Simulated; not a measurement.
# ZnH2O2 (model structure): what the settings do to the optical spectrum, part 2 of 2

How far do the settings move the optical read-outs of ZnH2O2 (model structure)? The cell was made here by substitution or stacking, whether or not such a phase is known.

DFT, PBE, plane-wave PAW, default files, scalar-relativistic, independent-particle optical response without local fields.

So far. Step 4 (Line width, 0.03 eV): The static polarisability hardly moves (0.9403 to 0.9405 Å), the least direct gap stays at 2.36 eV and the onset goes from 3.09 to 3.11 eV, at about the same cost. Step 5 (Biaxial strain, x +6.0 %, y +6.0 %): The static polarisability goes from 0.940 to 0.970 Å, the least direct gap goes from 2.36 to 2.57 eV and the onset goes from 3.09 to 3.07 eV, at about the same cost.

**7. Settings drawn wide**

A run with unusual but legal settings.

File input.yaml:

```yaml
crystal:
  lattice:
    - [3.2357251687, 0.0036848085, 0.0]
    - [-1.6214465929, 2.800669668, 0.0]
    - [0.0, 0.0, 31.5104147936]
  atoms:
    - { symbol: Zn, position: [0.0297058846, 0.0361343681, 0.3182155265] }
    - { symbol: O, position: [0.6963791556, 0.3694169686, 0.2855763907] }
    - { symbol: O, position: [0.3629975824, 0.7027835869, 0.3508537196] }
    - { symbol: H, position: [0.6963539279, 0.3692258123, 0.2548843846] }
    - { symbol: H, position: [0.3629460294, 0.7028930141, 0.3815459807] }
  periodic: [true, true, false]
kpoints:
  mp_grid: { grid: [9, 9, 1] }
scf:
  occupations: { method: tetrahedron }
  mixing: { algorithm: broyden, beta: 0.05, ndim: 8 }
hamiltonian:
  xc: pbe
  pseudopotentials: { kind: paw_fr }
output:
  optics:
    e_range: [0, 15]
    de: 0.05
    sigma: 0.1
    nscf_kmesh: { grid: [14, 14, 1] }
    bands: { spectra_wanted_up_to: 15 }
magnetization:
  noncollinear: true
  spin_orbit: true
```

On the command line:

```bash
$ dft run input.yaml --threads 4 --pin off --max-ram 8192MiB --backend cpu --events-out ev --progress --plain --runs-dir out
```

Numbers of over 12 decimals in the logs are rounded to 6 here.

Log:

```text
Engine: dft, x86_64-unknown-linux-gnu
Pseudopotentials: kind: paw_fr
Pseudopotential: Zn, paw_fr, valence charge 12, recommended cutoff 420 eV (normal), Zn.paw#standard-fr
Pseudopotential: O, paw_fr, valence charge 6, recommended cutoff 420 eV (normal), O.paw#standard-fr
Pseudopotential: H, paw_fr, valence charge 1, recommended cutoff 420 eV (normal), H.paw#standard-fr
Functional definition: PBE
  parameter kappa = 0.804
  parameter beta = 0.066725
  exchange = pbe_x(kappa = kappa, mu = beta*pi^2/3)
  correlation = pbe_c(beta = beta)
non-collinear run that drives no moment, with spin-orbit: no starting moment large enough to seed its density (crystal.atoms[].spin), no starting occupations that ask for one, no magnetisation constraint and no magnetic field, so the semilocal B_xc is pinned to zero
Crystal: 5 atoms, lattice volume = 285.742 Å³
Basis set: ecut = 420 eV, 5685 PW (Γ)
Bands: 36, of which v1, the nominal top of the filled ones, is band 26 counted from 1 (25 counted from 0)
Symmetry: 1 space group operations + 1 with time reversal
Magnetic group: BNS 1.2 (UNI 2), of the structure as read, at distance tolerance 6.6e-5 Å
k-points: 41 of 81 (time reversal used)
Projection manifold: j_resolved (fully-relativistic pseudo-atomic orbitals)
Non-local potential: Zn, projectors of the file, l = 0: 2, l = 1: 4, l = 2: 6, l = 3: 2
Non-local potential: O, projectors of the file, l = 0: 2, l = 1: 4, l = 2: 2
Non-local potential: H, projectors of the file, l = 0: 2, l = 1: 2
PAW form: soft (Blöchl's): semilocal exchange-correlation on the pseudo side does not see the compensation charge
PAW one-centre angular grid: Zn, 590 points (default); XC on 64 Gauss nodes
PAW one-centre angular grid: O, 110 points (default); XC on 64 Gauss nodes
PAW one-centre angular grid: H, 110 points (default); XC on 64 Gauss nodes
Initial density: superposition of atomic densities (neutral atoms: chi_scale 0, normalization atom)
Initial wavefunctions: pseudopotential atomic-orbital guess
Functional: x = pbe(κ = 0.804, μ = 0.219515), c = pbe(β = 0.066725)
SCF iter   1: F=—  HF=-4489.890548 eV  |F-HF|=—  |Δ(HF+E_count)|=         —  Δρ=6.26e-2  dr2=1.19e1  dr2_m=0.00e0 (ungated)  ethr=3.10e-3  |M|=0.00e0 ∫|m|=0.00e0 μB  |m|>n=0.0e0 m-floor=0.0e0 τ_xc=0.0e0  β_m=0.05  ⟨swp⟩=15.8  Hψ=12162  notcnv=0  defer=2
preconditioner: auto → Resta (q_TF=auto, 1.830 Å⁻¹)  ε∞=1.6  [insulator: Δε(μ)=4.226 eV  Ē_g=14.618 eV  n_scr=18 (ndim 8)  ℏωp=11.2 eV  f_vac=0.788  ε∞_Penn≈1.6  vacuum switching on, ρ_ref=1.5e-2 e/Å³]
spin=Noncollinear: Resta preconditioning applied to the charge; magnetization (m_x, m_y, m_z) channels mix plain (no charge-response kernel on spin).
[...]
SCF iter   4: F=—  HF=-4487.485850 eV  |F-HF|=—  |Δ(HF+E_count)|=    1.00e0  Δρ=3.57e-2  dr2=4.06e0  dr2_m=0.00e0 (ungated)  ethr=2.65e-3  |M|=0.00e0 ∫|m|=0.00e0 μB  |m|>n=0.0e0 m-floor=0.0e0 τ_xc=0.0e0  β_m=0.05  ⟨swp⟩=4.4  Hψ=4060  notcnv=0  defer=208  κ⁻¹=4.9e-6(r=3)
SCF iter   5: F=—  HF=-4486.326029 eV  |F-HF|=—  |Δ(HF+E_count)|=    1.16e0  Δρ=6.03e-3  dr2=8.89e-2  dr2_m=0.00e0 (ungated)  ethr=2.65e-3  |M|=0.00e0 ∫|m|=0.00e0 μB  |m|>n=0.0e0 m-floor=0.0e0 τ_xc=0.0e0  β_m=0.05  ⟨swp⟩=3.6  Hψ=3300  notcnv=0  defer=234  κ⁻¹=3.9e-6(r=4)
SCF iter   6: F=—  HF=-4486.295564 eV  |F-HF|=—  |Δ(HF+E_count)|=   3.05e-2  Δρ=2.56e-3  dr2=2.10e-2  dr2_m=0.00e0 (ungated)  ethr=3.42e-4  |M|=0.00e0 ∫|m|=0.00e0 μB  |m|>n=0.0e0 m-floor=0.0e0 τ_xc=0.0e0  β_m=0.05  ⟨swp⟩=2.4  Hψ=2684  notcnv=0  defer=234  κ⁻¹=3.8e-6(r=5)
SCF iter   7: F=—  HF=-4486.288886 eV  |F-HF|=—  |Δ(HF+E_count)|=   6.68e-3  Δρ=8.68e-4  dr2=1.98e-3  dr2_m=0.00e0 (ungated)  ethr=8.09e-5  |M|=0.00e0 ∫|m|=0.00e0 μB  |m|>n=0.0e0 m-floor=0.0e0 τ_xc=0.0e0  β_m=0.05  ⟨swp⟩=3.8  Hψ=2557  notcnv=0  defer=234  κ⁻¹=2.3e-7(r=6)
SCF iter   8: F=—  HF=-4486.292608 eV  |F-HF|=—  |Δ(HF+E_count)|=   3.72e-3  Δρ=2.90e-3  dr2=1.74e-2  dr2_m=0.00e0 (ungated)  ethr=7.60e-6  |M|=0.00e0 ∫|m|=0.00e0 μB  |m|>n=0.0e0 m-floor=0.0e0 τ_xc=0.0e0  β_m=0.05  ⟨swp⟩=4.8  Hψ=3782  notcnv=0  defer=236  κ⁻¹=2.0e-7(r=7)
SCF iter   9: F=—  HF=-4486.290445 eV  |F-HF|=—  |Δ(HF+E_count)|=   2.16e-3  Δρ=1.50e-3  dr2=5.80e-3  dr2_m=0.00e0 (ungated)  ethr=7.60e-6  |M|=0.00e0 ∫|m|=0.00e0 μB  |m|>n=0.0e0 m-floor=0.0e0 τ_xc=0.0e0  β_m=0.05  ⟨swp⟩=3.3  Hψ=3015  notcnv=0  defer=242  κ⁻¹=2.9e-8(r=8)
[...]
SCF iter  22: F=—  HF=-4486.288624 eV  |F-HF|=—  |Δ(HF+E_count)|=  3.17e-10  Δρ=1.51e-7  dr2=3.70e-11  dr2_m=0.00e0 (ungated)  ethr=1.00e-12  |M|=0.00e0 ∫|m|=0.00e0 μB  |m|>n=0.0e0 m-floor=0.0e0 τ_xc=0.0e0  β_m=0.05  ⟨swp⟩=3.7  Hψ=2636  notcnv=0  defer=242  κ⁻¹=5.7e-6(r=8)
SCF iter  23: F=—  HF=-4486.288624 eV  |F-HF|=—  |Δ(HF+E_count)|=  2.73e-12  Δρ=1.33e-7  dr2=2.87e-11  dr2_m=0.00e0 (ungated)  ethr=1.00e-12  |M|=0.00e0 ∫|m|=0.00e0 μB  |m|>n=0.0e0 m-floor=0.0e0 τ_xc=0.0e0  β_m=0.05  ⟨swp⟩=1.0  Hψ=1235  notcnv=0  defer=242  κ⁻¹=1.9e-6(r=8)
SCF iter  24: F=—  HF=-4486.288624 eV  |F-HF|=—  |Δ(HF+E_count)|=  2.09e-11  Δρ=1.29e-7  dr2=2.12e-11  dr2_m=0.00e0 (ungated)  ethr=1.00e-12  |M|=0.00e0 ∫|m|=0.00e0 μB  |m|>n=0.0e0 m-floor=0.0e0 τ_xc=0.0e0  β_m=0.05  ⟨swp⟩=2.0  Hψ=1521  notcnv=0  defer=242  κ⁻¹=2.0e-5(r=8)
SCF iter  25: F=—  HF=-4486.288624 eV  |F-HF|=—  |Δ(HF+E_count)|=  5.46e-12  Δρ=1.20e-7  dr2=1.40e-11  dr2_m=0.00e0 (ungated)  ethr=1.00e-12  |M|=0.00e0 ∫|m|=0.00e0 μB  |m|>n=0.0e0 m-floor=0.0e0 τ_xc=0.0e0  β_m=0.05  ⟨swp⟩=2.7  Hψ=2067  notcnv=0  defer=242  κ⁻¹=8.0e-5(r=8)
SCF iter  26: F=—  HF=-4486.288624 eV  |F-HF|=—  |Δ(HF+E_count)|=  8.46e-11  Δρ=9.82e-8  dr2=9.95e-12  dr2_m=0.00e0 (ungated)  ethr=1.00e-12  |M|=0.00e0 ∫|m|=0.00e0 μB  |m|>n=0.0e0 m-floor=0.0e0 τ_xc=0.0e0  β_m=0.05  ⟨swp⟩=15.0  Hψ=9193  notcnv=0  κ⁻¹=8.2e-5(r=8)
SCF iter  27: F=-4486.288624 eV  HF=-4486.288624 eV  |F-HF|=1.00e-11  |Δ(HF+E_count)|=  1.82e-12  Δρ=8.87e-8  dr2=8.80e-12  dr2_m=0.00e0 (ungated)  ethr=1.00e-12  |M|=0.00e0 ∫|m|=0.00e0 μB  |m|>n=0.0e0 m-floor=0.0e0 τ_xc=0.0e0  ⟨swp⟩=2.7  Hψ=2917  notcnv=0
SCF 1 converged in 27 iterations: F = -4486.288624 eV  dr2 = 8.80e-12
[...]
NSCF: frozen V_eff on 100 k-points
```

Run time: 7.2 min. Hardware: 4 threads of Intel Xeon Platinum 8488C (Sapphire Rapids), shared host; peak memory 5.7 GiB.

The run was cut off at the time limit after its SCF cycle had converged; no result of it is taken.

**8. Cutoff, 600 eV**

Against step 3, at the same geometry, the cutoff changes.

A check of the basis size.

input.yaml: that of step 7 with these lines changed.

```diff
@@ -15,7 +15,8 @@
 scf:
-  occupations: { method: tetrahedron }
-  mixing: { algorithm: broyden, beta: 0.05, ndim: 8 }
+  occupations: { method: fixed }
 hamiltonian:
   xc: pbe
-  pseudopotentials: { kind: paw_fr }
+  pseudopotentials: { kind: paw }
+basis:
+  ecutwfc: 600
 output:
@@ -27,4 +28 @@
     bands: { spectra_wanted_up_to: 15 }
-magnetization:
-  noncollinear: true
-  spin_orbit: true
```

A higher cutoff as a rule lowers the total energy; the question is whether the property still moves.

Log:

```text
[...]
Crystal: 5 atoms, lattice volume = 285.742 Å³
Basis set: ecut = 600 eV, 9641 PW (Γ)
Bands: 18, of which v1, the nominal top of the filled ones, is band 13 counted from 1 (12 counted from 0)
[...]
k-points: 41 of 81 (time reversal used)
[...]
SCF 1 converged in 11 iterations: F = -4486.244408 eV  dr2 = 8.97e-13
[...]
SCF converged after 11 iterations
Free energy (F): -4486.244408 eV
[...]
Fermi energy:    -4.005528 eV
[...]
(head of the table of spectra)
# eps_inf(xx yy zz) = 1.374898 1.374905 1.337409
# eps_inf_bands = all
# eps_inf_summed_bands(xx yy zz) = 1.342637 1.342643 1.311470
# eps_inf_completed(xx yy zz) = 1.374898 1.374905 1.337409
# k_sum = mesh_cells
# eps2_relative_error = 0.0017
# eps_inf_relative_error = 0.0054
# f_sum_n_eff(xx yy zz) = 8.528547 8.528427 10.555238 of n_electrons = 26.000000
# f_sum_n_eff_momentum_only(xx yy zz) = 8.226148 8.225649 10.137805
# n_bands = 65
# n_bands_set_by = photon_energy
# valid_up_to_ev = 20.373120
# evaluated_top_ev = 43.500000
# all_electron_strengths = true
# band_completion = completed
# lanczos_steps = 10
# wanted_up_to_ev = 15.000000
# change_inside_cells = 0.0006 (estimated)
```

Run time: 97 s. Hardware: 4 threads; peak memory 3 GiB.

Read-outs, printed or worked out from the files:

| Property | Result |
| --- | --- |
| static polarisability along x | 0.9401 Å |
| onset (0.5 % absorbance, or the direct gap if higher) | 3.098 eV |
| strongest absorbance peak | 14.28 eV |
| peak absorbance | 10.78 % |
| least direct gap on the mesh | 2.366 eV |
| bands summed | 65 |
| spectra valid up to | 20.37 eV |
| program's estimate of the k-sum error in Im epsilon | 0.17 % |
| electrons in the f-sum | 8.529 |

The absorbance of the free sheet has structure finer than the step of the table below, so its rows give means over 0.25 eV, whole bins alone (the curve runs from 0 to 15 eV). Peaks (eV: height): base run 9.250: 6.38, 11.150: 6.52, 14.250: 10.9; cutoff, 600 eV 9.250: 6.42, 11.200: 6.59, 13.800: 9.71, 14.300: 10.7.

The runs together. Absorbance of the free sheet against photon energy; means over each step:

| photon energy (eV) | base run (%) | cutoff, 600 eV (%) |
| --- | --- | --- |
| 2.00 | 0 | 0 |
| 2.25 | 0.00489 | 0.00470 |
| 2.50 | 0.0800 | 0.0791 |
| 2.75 | 0.184 | 0.183 |
| 3.00 | 0.341 | 0.337 |
| 3.25 | 1.11 | 1.11 |
| 3.50 | 2.07 | 2.07 |
| 3.75 | 1.83 | 1.83 |
| 4.00 | 1.55 | 1.55 |
| 4.25 | 1.39 | 1.38 |
| 4.50 | 1.24 | 1.25 |
| 4.75 | 1.11 | 1.11 |
| 5.00 | 1.15 | 1.11 |
| 5.25 | 1.44 | 1.45 |
| 5.50 | 1.37 | 1.40 |
| 5.75 | 1.71 | 1.68 |
| 6.00 | 1.85 | 1.89 |
| 6.25 | 2.20 | 2.14 |
| 6.50 | 2.66 | 2.69 |
| 6.75 | 2.65 | 2.64 |
| 7.00 | 2.45 | 2.51 |
| 7.25 | 2.55 | 2.50 |
| 7.50 | 3.42 | 3.37 |
| 7.75 | 3.56 | 3.58 |
| 8.00 | 3.91 | 3.91 |
| 8.25 | 4.24 | 4.29 |
| 8.50 | 4.93 | 4.89 |
| 8.75 | 5.23 | 5.20 |
| 9.00 | 5.83 | 5.86 |
| 9.25 | 6.31 | 6.33 |
| 9.50 | 5.98 | 5.89 |
| 9.75 | 5.86 | 5.93 |
| 10.00 | 5.49 | 5.53 |
| 10.25 | 5.27 | 5.21 |
| 10.50 | 5.38 | 5.41 |
| 10.75 | 5.17 | 5.23 |
| 11.00 | 5.74 | 5.44 |
| 11.25 | 6.12 | 6.34 |
| 11.50 | 5.66 | 5.80 |
| 11.75 | 4.67 | 4.77 |
| 12.00 | 4.84 | 4.56 |
| 12.25 | 5.84 | 5.54 |
| 12.50 | 6.14 | 6.25 |
| 12.75 | 5.44 | 5.92 |
| 13.00 | 6.03 | 6.13 |
| 13.25 | 6.48 | 6.14 |
| 13.50 | 7.07 | 6.89 |
| 13.75 | 8.85 | 8.94 |
| 14.00 | 8.37 | 8.54 |
| 14.25 | 10.1 | 10.0 |
| 14.50 | 8.86 | 8.96 |
| 14.75 | 8.55 | 8.49 |

The static polarisability stays at 0.940 Å, the least direct gap hardly moves (2.364 to 2.366 eV) and the onset hardly moves (3.095 to 3.098 eV), at 1.6 times the base run's time.

**9. Cost and result**

Missteps, static runs and runs along another axis are left out of this table.

Times are for 4 threads of Intel Xeon Platinum 8488C (Sapphire Rapids), shared host. Results by setting:

| no. | run | static polarisability along x (Å) | least direct gap on the mesh (eV) | onset (0.5 % absorbance, or the direct gap if higher) (eV) | time | memory (GiB) |
| --- | --- | --- | --- | --- | --- | --- |
| 1 | spectrum | 0.9403 | 2.364 | 3.095 | 62 s | 2.1 |
| 2 | line width, 0.03 eV | 0.9405 | 2.364 | 3.110 | 62 s | 2.0 |
| 3 | biaxial strain, x +6.0 %, y +6.0 % | 0.9701 | 2.568 | 3.072 | 54 s | 1.9 |
| 4 | cutoff, 600 eV | 0.9401 | 2.366 | 3.098 | 97 s | 3.0 |

**10. What came out**

* static polarisability along x: 0.940 Å
* onset (0.5 % absorbance, or the direct gap if higher): 3.09 eV
* strongest absorbance peak: 14.3 eV
* peak absorbance: 10.9 %

**Reading.** The static polarisability, missteps apart, moves most in “biaxial strain, x +6.0 %, y +6.0 %” (+3 %). It changes by under 1 % in “cutoff, 600 eV” and “line width, 0.03 eV”. The absorbance passes 0.5 % only at 3.09 eV, 0.73 eV above the least direct gap: the lowest transitions are weak or forbidden for this polarisation, or few states take part. Across the runs of step 9 the static polarisability along x runs from 0.940 Å (cutoff, 600 eV) to 0.970 Å (biaxial strain, x +6.0 %, y +6.0 %), while the wall time spans a factor of 1.8. Excitons and phonon-assisted transitions are missing, and so are local fields; PBE gaps are as a rule too small, which pulls the onset down and the polarisability up. In the base run ε includes the program's bounded estimate of what the bands above those summed add. In the base run the cell is 31.5 Å high, and the in-plane polarisability is (ε − 1) times that height over 4π; a run in another cell uses its own height. Besides steps told in other documents, this task had 1 step that ran out of time; those not told in a step above aren't shown.

[Logs are printed without paths, hosts, clocks, repeated set-up lines and the standing remarks that a program may print on its own settings, such as how far it seeks lower states.]

[Hosts, paths, dates, database ids (printed as entryN), source tags and the programs' standing remarks are cut or masked in the printed files.]
